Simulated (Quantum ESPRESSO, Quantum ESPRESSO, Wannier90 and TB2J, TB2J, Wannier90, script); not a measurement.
**LiVO2: a test of exchange couplings that could not be completed**

Aim: exchange couplings of LiVO2 from a Wannier model, and a test of them on the energies of other orders.

Program: Quantum ESPRESSO, Wannier90 and TB2J. Level of theory: PBE with U = 3.2 eV on V, plane waves, collinear spins. Results are calculated unless marked as measured.

Most raw output is cut from this account.

### Step 1. Set-up

The structure is trigonal, space group R-3m (No. 166). The conventional cell has a = 2.837 Å, b = 2.837 Å, c = 14.773 Å, α = 90.00°, β = 90.00°, γ = 120.00°. Li has 6 O at 2.12 Å nearest. Nearest to V lie 6 O at 1.98 Å. Nearest to O lie 3 V at 1.98 Å and 3 Li at 2.12 Å. Farther neighbours and most contacts between anions are not listed.

Structure file:

```cif
data_structure
_symmetry_space_group_name_H-M 'P 1'
_symmetry_Int_Tables_number 1
_cell_length_a 5.1898
_cell_length_b 5.1898
_cell_length_c 5.1898
_cell_angle_alpha 31.728
_cell_angle_beta 31.728
_cell_angle_gamma 31.728
_cell_volume 34.33
loop_
_atom_site_label
_atom_site_type_symbol
_atom_site_fract_x
_atom_site_fract_y
_atom_site_fract_z
_atom_site_occupancy
Li1 Li 0.00000 0.00000 0.00000 1
V2 V 0.50000 0.50000 0.50000 1
O3 O 0.24180 0.24180 0.24180 1
O4 O 0.75820 0.75820 0.75820 1
```

The cell is taken from the Crystallography Open Database. 

### Step 2. Collinear state

Isotropic couplings come from the two spin channels of a collinear state, so this run has no spin–orbit coupling. It also sets the energy scale for the windows.

Starting order: parallel moments.

Contents of scf.in:

```
&control
  calculation = 'scf', prefix = 'w', outdir = './tmp', pseudo_dir = './pseudo'
/
&system
  ibrav = 0, nat = 4, ntyp = 3
  ecutwfc = 57
  occupations = 'smearing', smearing = 'gauss', degauss = 0.009996
  nbnd = 22
  nspin = 2
  starting_magnetization(2) = 0.231
/
&electrons
  conv_thr = 1e-09, mixing_beta = 0.4, mixing_mode = 'plain', electron_maxstep = 100
/
CELL_PARAMETERS angstrom
 1.41865000 0.81905796 4.92446667
 -1.41865000 0.81905796 4.92446667
 0.00000000 -1.63811592 4.92446667
ATOMIC_SPECIES
 Li 1.0 Li.upf
 V 1.0 V.upf
 O 1.0 O.upf
ATOMIC_POSITIONS crystal
 Li 0.00000000 0.00000000 0.00000000
 V 0.50000000 0.50000000 0.50000000
 O 0.24180000 0.24180000 0.24180000
 O 0.75820000 0.75820000 0.75820000
K_POINTS automatic
 9 9 9 0 0 0
HUBBARD ortho-atomic
 U V-3d 3.2
```

Launch:

```
$ OMP_NUM_THREADS=1 mpirun -n 4 pw.x -nk 4 -in scf.in > scf.out
```

Wall time 87 s (4 MPI ranks of Arm Neoverse V1, shared host); 5.8 min of CPU time.

Numbers from this step:

| Property | Result |
| --- | --- |
| Fermi energy | 11.84 eV |
| magnetization | 2 μB |
| absolute magnetization | 2.05 μB |

Spin moment in the sphere by atom:

```
atom  spin moment in the sphere (μB)
 Li1                            0.00
  V2                            1.51
  O3                            0.02
  O4                            0.02
```

The run ends ferromagnetic, in the typed pattern.

### Step 3. States on the Wannier mesh

This interface needs every point of a uniform mesh, without symmetry, and many empty states for the outer window.

Contents of nscf.in:

```
&control
  calculation = 'nscf', prefix = 'w', outdir = './tmp', pseudo_dir = './pseudo', verbosity = 'low'
/
&system
  ibrav = 0, nat = 4, ntyp = 3
  ecutwfc = 57
  occupations = 'smearing', smearing = 'gauss', degauss = 0.009996
  nbnd = 28
  nspin = 2
  starting_magnetization(2) = 0.231
  nosym = .true., noinv = .true.
/
&electrons
  conv_thr = 1e-09, mixing_beta = 0.4, mixing_mode = 'plain', electron_maxstep = 100, diago_full_acc = .true.
/
CELL_PARAMETERS angstrom
 1.41865000 0.81905796 4.92446667
 -1.41865000 0.81905796 4.92446667
 0.00000000 -1.63811592 4.92446667
ATOMIC_SPECIES
 Li 1.0 Li.upf
 V 1.0 V.upf
 O 1.0 O.upf
ATOMIC_POSITIONS crystal
 Li 0.00000000 0.00000000 0.00000000
 V 0.50000000 0.50000000 0.50000000
 O 0.24180000 0.24180000 0.24180000
 O 0.75820000 0.75820000 0.75820000
K_POINTS crystal
216
 0.0000000000 0.0000000000 0.0000000000 0.00462963
 0.0000000000 0.0000000000 0.1666666667 0.00462963
 0.0000000000 0.0000000000 0.3333333333 0.00462963
 ... (the rest of the uniform mesh)
HUBBARD ortho-atomic
 U V-3d 3.2
```

Launch:

```
$ OMP_NUM_THREADS=1 mpirun -n 4 pw.x -nk 4 -in nscf.in > nscf.out
```

The job ended after 1.9 min (4 MPI ranks; 7.5 min of CPU time).

### Step 4. The interface to Wannier90, spin up

Overlaps and projections are written for Wannier90; the same call with spin_component = 'down' serves the other channel.

Contents of pw2wan.in:

```
&inputpp
  outdir = './tmp', prefix = 'w', seedname = 'w_up'
  write_mmn = .true., write_amn = .true., spin_component = 'up'
/
```

Launch:

```
$ OMP_NUM_THREADS=1 mpirun -n 4 pw2wannier90.x -in pw2wan.in > pw2wannier90_up.out
```

Wall time 21 s (4 MPI ranks); 84 s of CPU time.

### Step 5. Subspace and localisation, spin up

Wannier90 first disentangles the subspace, then fixes the gauge.

Contents of w_up.win:

```
num_wann = 14
num_bands = 23
exclude_bands = 1-5
dis_win_max = 32.09
dis_froz_max = 14.84
dis_num_iter = 200
dis_conv_tol = 1e-7
dis_mix_ratio = 0.8
num_iter = 100
conv_tol = 1e-6
conv_window = 4
num_print_cycles = 50
guiding_centres = true
write_hr = true
write_xyz = true
begin projections
f=0.500000,0.500000,0.500000:s;d
f=0.241800,0.241800,0.241800:s;p
f=0.758200,0.758200,0.758200:s;p
end projections
begin unit_cell_cart
ang
 1.41865000 0.81905796 4.92446667
 -1.41865000 0.81905796 4.92446667
 0.00000000 -1.63811592 4.92446667
end unit_cell_cart
begin atoms_frac
Li 0.00000000 0.00000000 0.00000000
V 0.50000000 0.50000000 0.50000000
O 0.24180000 0.24180000 0.24180000
O 0.75820000 0.75820000 0.75820000
end atoms_frac
mp_grid = 6 6 6
begin kpoints
 0.0000000000 0.0000000000 0.0000000000
 0.0000000000 0.0000000000 0.1666666667
 0.0000000000 0.0000000000 0.3333333333
 ... (the rest of the uniform mesh)
end kpoints
```

Launch:

```
$ OMP_NUM_THREADS=1 mpirun -n 4 wannier90.x w_up > wannier90_up.out
```

Read from the output:

* gauge-invariant spread: 8.534 Å²
* diagonal spread: 0.001381 Å²
* off-diagonal spread: 1.198 Å²
* total spread: 9.734 Å²

Interpolated by postw90 (geninterp) along a path through the zone, the model misses the run's bands near the Fermi energy by 3.5 meV r.m.s. (10 meV at most).

### Step 6. Wannier90, spin down

w_dn.win is the same file as w_up.win; the overlaps are those of the other spin channel.

Launch:

```
$ OMP_NUM_THREADS=1 mpirun -n 4 wannier90.x w_dn > wannier90_dn.out
```

Numbers from this step:

```
gauge-invariant spread : 8.823 Å²
diagonal spread        : 0.001290 Å²
off-diagonal spread    : 1.205 Å²
total spread           : 10.03 Å²
```

No band of this channel lies in the window of the check, so nothing was compared.

### Step 7. Couplings by TB2J

Launch:

```
$ OMP_NUM_THREADS=1 wann2J.py --posfile POSCAR --efermi 11.8408 --kmesh 9 9 9 --elements V --prefix_up w_up --prefix_down w_dn --emin -21.6 --nz 60 --rcut 8 --np 1 --output_path TB2J_results > tb2j.out
```

The first shells as TB2J gives them (meV; mean, least and largest), not tested:

```
pair  distance (Å)  pairs     mean    least  largest
 V-V         2.837      6    -4.74    -4.74    -4.73
 V-V         4.914      6   -0.841   -0.844   -0.840
 V-V         5.190      6  -0.0741  -0.0743   -0.074
 V-V         5.675      6   -0.554   -0.556   -0.549
 V-V         5.915      6  -0.0163  -0.0164   -0.016
```

### Step 8. Order ferro +

Contents of order.in:

```
&control
  calculation = 'scf', prefix = 'w', outdir = './tmp', pseudo_dir = './pseudo'
/
&system
  ibrav = 0, nat = 4, ntyp = 3
  ecutwfc = 57
  occupations = 'smearing', smearing = 'gauss', degauss = 0.009996
  nspin = 2
  starting_magnetization(2) = 0.231
/
&electrons
  conv_thr = 1e-07, mixing_beta = 0.25, mixing_mode = 'local-TF', electron_maxstep = 100
/
CELL_PARAMETERS angstrom
 1.41865000 0.81905796 4.92446667
 -1.41865000 0.81905796 4.92446667
 0.00000000 -1.63811592 4.92446667
ATOMIC_SPECIES
 Li 1.0 Li.upf
 V 1.0 V.upf
 O 1.0 O.upf
ATOMIC_POSITIONS crystal
 Li 0.00000000 0.00000000 0.00000000
 V 0.50000000 0.50000000 0.50000000
 O 0.24180000 0.24180000 0.24180000
 O 0.75820000 0.75820000 0.75820000
K_POINTS automatic
 12 12 12 0 0 0
HUBBARD ortho-atomic
 U V-3d 3.2
```

Launch:

```
$ OMP_NUM_THREADS=1 mpirun -n 4 pw.x -nk 4 -in order.in > order.out
```

Wall time 17 min (4 MPI ranks).

The run stopped without converging, so none of its numbers is a property of the system.

### Step 9. Order antiferro q=(1/2,1/2,1/2) +−

Contents of order.in:

```
&control
  calculation = 'scf', prefix = 'w', outdir = './tmp', pseudo_dir = './pseudo'
/
&system
  ibrav = 0, nat = 8, ntyp = 4
  ecutwfc = 57
  occupations = 'smearing', smearing = 'gauss', degauss = 0.009996
  nspin = 2
  starting_magnetization(2) = 0.231
  starting_magnetization(3) = -0.231
/
&electrons
  conv_thr = 1e-07, mixing_beta = 0.25, mixing_mode = 'local-TF', electron_maxstep = 100
/
CELL_PARAMETERS angstrom
 2.83730000 1.63811592 9.84893333
 0.00000000 1.63811592 9.84893333
 1.41865000 -0.81905796 9.84893333
ATOMIC_SPECIES
 Li 1.0 Li.upf
 V1 1.0 V.upf
 V2 1.0 V.upf
 O 1.0 O.upf
ATOMIC_POSITIONS crystal
 Li 0.00000000 0.00000000 0.00000000
 Li 0.50000000 0.00000000 0.00000000
 V1 0.75000000 0.50000000 0.50000000
 V2 0.25000000 0.50000000 0.50000000
 O 0.87910000 0.24180000 0.24180000
 O 0.37910000 0.24180000 0.24180000
 O 0.62090000 0.75820000 0.75820000
 O 0.12090000 0.75820000 0.75820000
K_POINTS automatic
 12 12 12 0 0 0
HUBBARD ortho-atomic
 U V1-3d 3.2
 U V2-3d 3.2
```

It took 43 min on 4 MPI ranks.

The run was cut off at its time limit.

### Step 10. Order antiferro q=(0,1/2,1/2) +−

Contents of order.in:

```
&control
  calculation = 'scf', prefix = 'w', outdir = './tmp', pseudo_dir = './pseudo'
/
&system
  ibrav = 0, nat = 8, ntyp = 4
  ecutwfc = 57
  occupations = 'smearing', smearing = 'gauss', degauss = 0.009996
  nspin = 2
  starting_magnetization(2) = 0.231
  starting_magnetization(3) = -0.231
/
&electrons
  conv_thr = 1e-07, mixing_beta = 0.25, mixing_mode = 'local-TF', electron_maxstep = 100
/
CELL_PARAMETERS angstrom
 1.41865000 0.81905796 4.92446667
 -2.83730000 1.63811592 9.84893333
 -1.41865000 -0.81905796 9.84893333
ATOMIC_SPECIES
 Li 1.0 Li.upf
 V1 1.0 V.upf
 V2 1.0 V.upf
 O 1.0 O.upf
ATOMIC_POSITIONS crystal
 Li 0.00000000 0.00000000 0.00000000
 Li 0.00000000 0.50000000 0.00000000
 V1 0.50000000 0.00000000 0.50000000
 V2 0.50000000 0.50000000 0.50000000
 O 0.24180000 0.00000000 0.24180000
 O 0.24180000 0.50000000 0.24180000
 O 0.75820000 0.00000000 0.75820000
 O 0.75820000 0.50000000 0.75820000
K_POINTS automatic
 12 12 12 0 0 0
HUBBARD ortho-atomic
 U V1-3d 3.2
 U V2-3d 3.2
```

Run time: 26 min. Hardware: 4 MPI ranks.

The run was cut off at its time limit.

### Step 11. Results

```json
{
 "test of the couplings": "not completed"
}
```

What this shows: Fewer than two orders converged with their typed signs and full moments, so there is no difference of energies to predict.

[Logs and program files are shortened in this print: banners, set-up blocks, solver, clock and traceback lines can be left out without a mark of their own.]

[Logs are printed without paths, hosts, clocks, repeated set-up lines and the standing remarks that a program may print on its own settings, such as how far it seeks lower states.]

[Hosts, paths, dates, database ids (printed as entryN), source tags and the programs' standing remarks are cut or masked in the printed files.]

[Where a cell is said to come from a database of computed structures, the database is the Materials Project.]

[Lattice constants of own cells that a recipe calls measured were typed without a cited source.]

[This study's Quantum ESPRESSO runs used version 7.5.]
